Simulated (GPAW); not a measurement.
# Monolayer T-MgI2: surface electronic structure, part 3 of 3

Aim: the bands that angle-resolved photoemission would see on monolayer T-MgI2, and the vacuum level. Spin–orbit coupling is left out of the bands unless a step names it.

GPAW 26.7.0; DFT, PBEsol, PAW datasets of GPAW, plane waves, scalar-relativistic.

So far, gap on the k-mesh (eV): step 2 (relaxation) 3.64.

### 3. Layer-resolved bands, DOS and potential (continued)

Peaks of A(k,E) at the labelled points: for each region the eleven nearest the zero at most, each over 6 % of that point's highest, and the highest may be left out; weight and spread sum the levels within three half widths or 0.3 eV, so near peaks share levels. Peaks of the spectral function, the first 40 of 74 rows:

| point | weight on | E (eV) | A (1/eV) | weight near the peak | rms spread of levels (eV) |
| --- | --- | --- | --- | --- | --- |
| K | total | -3.18 | 4.111 | 1 | 0 |
| K | total | -2.5 | 8.121 | 2 | 0 |
| K | total | -1.98 | 4.215 | 1 | 0 |
| K | total | -0.78 | 7.996 | 2 | 0 |
| K | total | 4.5 | 3.976 | 1 | 0 |
| K | total | 6.46 | 7.95 | 2 | 0 |
| K | top | -3.18 | 1.188 | 0.288 | 0 |
| K | top | -2.5 | 2.516 | 0.618 | 0 |
| K | top | -1.98 | 1.609 | 0.386 | 0 |
| K | top | -0.78 | 2.643 | 0.661 | 0 |
| K | top | 4.5 | 0.992 | 0.249 | 0 |
| K | top | 6.46 | 2.172 | 0.546 | 0 |
| K | middle | -3.18 | 0.658 | 0.161 | 0 |
| K | middle | -2.5 | 1.287 | 0.32 | 0 |
| K | middle | -1.98 | 0.149 | 0.028 | 0 |
| K | middle | -0.78 | 0.931 | 0.233 | 0 |
| K | middle | 4.5 | 1.377 | 0.347 | 0 |
| K | middle | 6.46 | 2.296 | 0.579 | 0 |
| Γ | total | -3.06 | 3.972 | 1 | 0 |
| Γ | total | -0.68 | 4.406 | 1 | 0 |
| Γ | total | -0.28 | 8.688 | 4 | 0.143 |
| Γ | total | 0 | 8.595 | 4 | 0.143 |
| Γ | total | 4.08 | 4.047 | 1 | 0 |
| Γ | total | 4.84 | 4.059 | 1 | 0 |
| Γ | total | 6.08 | 5.611 | 2 | 0.056 |
| Γ | total | 6.16 | 5.639 | 2 | 0.056 |
| Γ | total | 6.76 | 8.052 | 2 | 0 |
| Γ | top | -3.06 | 1.051 | 0.264 | 0 |
| Γ | top | -0.68 | 1.387 | 0.309 | 0 |
| Γ | top | -0.28 | 3.136 | 1.481 | 0.143 |
| Γ | top | 0 | 3.248 | 1.481 | 0.143 |
| Γ | top | 4.08 | 1.2 | 0.296 | 0 |
| Γ | top | 4.84 | 1.228 | 0.303 | 0 |
| Γ | top | 6.16 | 1.783 | 0.595 | 0.055 |
| Γ | top | 6.76 | 1.544 | 0.379 | 0 |
| Γ | middle | -3.06 | 1.136 | 0.287 | 0 |
| Γ | middle | -0.68 | 0.45 | 0.106 | 0 |
| Γ | middle | -0.28 | 0.628 | 0.244 | 0.14 |
| Γ | middle | 0 | 0.438 | 0.244 | 0.14 |
| Γ | middle | 4.08 | 0.586 | 0.145 | 0 |

From the valence-band maximum. The planar mean, electrostatic potential by z:

z (Å), planar mean, electrostatic potential (eV) and a bar from the least value:
```
      0.0        6.4 ##############################
      0.5        6.4 ##############################
      1.0        6.4 ##############################
      1.5        6.4 ##############################
      2.0        6.4 ##############################
      2.5        6.4 ##############################
      3.0        6.4 ##############################
      3.5        6.4 ##############################
      4.0        6.4 ##############################
      4.5        6.4 ##############################
      5.0        6.4 ##############################
      5.5        6.3 ##############################
      6.0        5.9 #############################
      6.5        4.1 ##########################
      7.0       -2.7 ################
      7.5      -13.0 
      8.0       -6.5 ##########
      8.5       -0.6 ###################
      9.0       -2.6 ################
      9.5       -2.2 #################
     10.0       -0.8 ###################
     10.5       -7.8 ########
     11.0      -12.4 #
     11.5       -1.5 ##################
     12.0        4.5 ###########################
     12.5        6.0 #############################
     13.0        6.3 ##############################
     13.5        6.4 ##############################
     14.0        6.4 ##############################
     14.5        6.4 ##############################
     15.0        6.4 ##############################
     15.5        6.4 ##############################
     16.0        6.4 ##############################
     16.5        6.4 ##############################
     17.0        6.4 ##############################
     17.5        6.4 ##############################
     18.0        6.4 ##############################
```

The DOS has structure finer than the step of the table below, so its rows give means over 0.5 eV, whole bins alone (the curve runs from -13.2 to 6.73 eV). Peaks (eV: height): -11.17: 8.85, -2.97: 4.16, -1.87: 3.52, -1.47: 5.21, -0.57: 9.00, 5.43: 3.79, 6.03: 7.13.

DOS against E, zero at the valence-band maximum; means over each step:

E (eV), DOS (states/eV/cell) and a bar:
```
    -12.5       0.00 
    -12.0       0.55 ###
    -11.5       3.28 ################
    -11.0       4.17 ####################
    -10.5       0.00 
    -10.0       0.00 
     -9.5       0.00 
     -9.0       0.00 
     -8.5       0.00 
     -8.0       0.00 
     -7.5       0.00 
     -7.0       0.00 
     -6.5       0.00 
     -6.0       0.00 
     -5.5       0.00 
     -5.0       0.00 
     -4.5       0.00 
     -4.0       0.01 
     -3.5       1.46 #######
     -3.0       3.34 ################
     -2.5       2.03 ##########
     -2.0       2.16 ###########
     -1.5       3.60 ##################
     -1.0       4.13 ####################
     -0.5       6.16 ##############################
      0.0       1.10 #####
      0.5       0.00 
      1.0       0.00 
      1.5       0.00 
      2.0       0.00 
      2.5       0.00 
      3.0       0.00 
      3.5       0.28 #
      4.0       1.01 #####
      4.5       1.80 #########
      5.0       1.07 #####
      5.5       1.94 #########
      6.0       4.34 #####################
```

Electrostatic potential energy averaged over the atom's compensation charge by atom:

| atom | electrostatic potential energy averaged over the atom's compensation charge (eV) |
| --- | --- |
| I1 | -142 |
| Mg2 | -58 |
| I3 | -142 |

States with weight above 0.08 nearest the zero at K of the zone, within the window kept, -3.6 to 6.9 eV (levels that the program groups as degenerate share a row):

| E (eV) | weight, total | weight, top | weight, middle |
| --- | --- | --- | --- |
| -3.19 | 1.00 | 0.29 | 0.16 |
| -2.50 | 2.00 | 0.62 | 0.32 |
| -1.98 | 1.00 | 0.39 | 0.03 |
| -0.78 | 2.00 | 0.66 | 0.23 |
| 4.49 | 1.00 | 0.25 | 0.35 |
| 6.45 | 2.00 | 0.55 | 0.58 |

States with weight above 0.08 nearest the zero at Γ of the zone, within the window kept, -3.6 to 6.9 eV (levels that the program groups as degenerate share a row):

| E (eV) | weight, total | weight, top | weight, middle |
| --- | --- | --- | --- |
| -3.06 | 1.00 | 0.26 | 0.29 |
| -0.68 | 1.00 | 0.31 | 0.11 |
| -0.29 | 2.00 | 0.72 | 0.15 |
| 0.00 | 2.00 | 0.76 | 0.10 |
| 4.08 | 1.00 | 0.30 | 0.14 |
| 4.84 | 1.00 | 0.30 | 0.12 |
| 6.06 | 1.00 | 0.24 | 0.03 |
| 6.17 | 1.00 | 0.35 | 0.03 |
| 6.75 | 2.00 | 0.38 | 0.67 |

States with weight above 0.08 nearest the zero at M of the zone, within the window kept, -3.6 to 6.9 eV (levels that the program groups as degenerate share a row):

| E (eV) | weight, total | weight, top | weight, middle |
| --- | --- | --- | --- |
| -3.57 | 1.00 | 0.29 | 0.16 |
| -2.95 | 1.00 | 0.33 | 0.12 |
| -1.40 | 1.00 | 0.31 | 0.16 |
| -1.20 | 1.00 | 0.33 | 0.11 |
| -0.73 | 1.00 | 0.31 | 0.14 |
| -0.47 | 1.00 | 0.39 | 0.03 |
| 3.64 | 1.00 | 0.23 | 0.28 |
| 5.41 | 1.00 | 0.31 | 0.13 |
| 5.60 | 1.00 | 0.29 | 0.23 |
| 6.60 | 1.00 | 0.35 | 0.13 |

The largest force component on a free atom is 0.001 eV/Å, so the atoms are at rest for these settings too.

### 4. What came out

- ionisation potential: 6.42 eV
- electron affinity (Kohn–Sham): 2.77 eV

The valence top of monolayer T-MgI2 lies 6.42 eV below the vacuum and the lowest empty level 2.77 eV. The gap on the path is indirect, from Γ to M. The in-plane lattice is the parent's, not this functional's own, and band edges are sensitive to such strain. Spin–orbit coupling is left out, which matters for the heavy atoms here. The affinity uses the Kohn–Sham gap, which is too small, so the true affinity is lower and the true ionisation potential usually higher.

Measured cost of this study's runs, whether or not they are used above (GPAW, PBEsol, MgI2, 3 atoms, k-mesh 6×6×1, cutoff 420 eV), all on 4 MPI ranks of AMD EPYC 9R14 (Zen 4), shared host:

| run | wall time |
| --- | --- |
| relaxation | 21 s |
| SCF and bands | 21 s |

[Logs are printed without paths, hosts, clocks, repeated set-up lines and the standing remarks that a program may print on its own settings, such as how far it seeks lower states.]

[Hosts, paths, dates, database ids (printed as entryN), source tags and the programs' standing remarks are cut or masked in the printed files.]

[Maps of the electrostatic potential energy from the unnamed code leave out the sawtooth potential of an applied field or a dipole correction, so their vacuum need not be flat; work functions include it.]
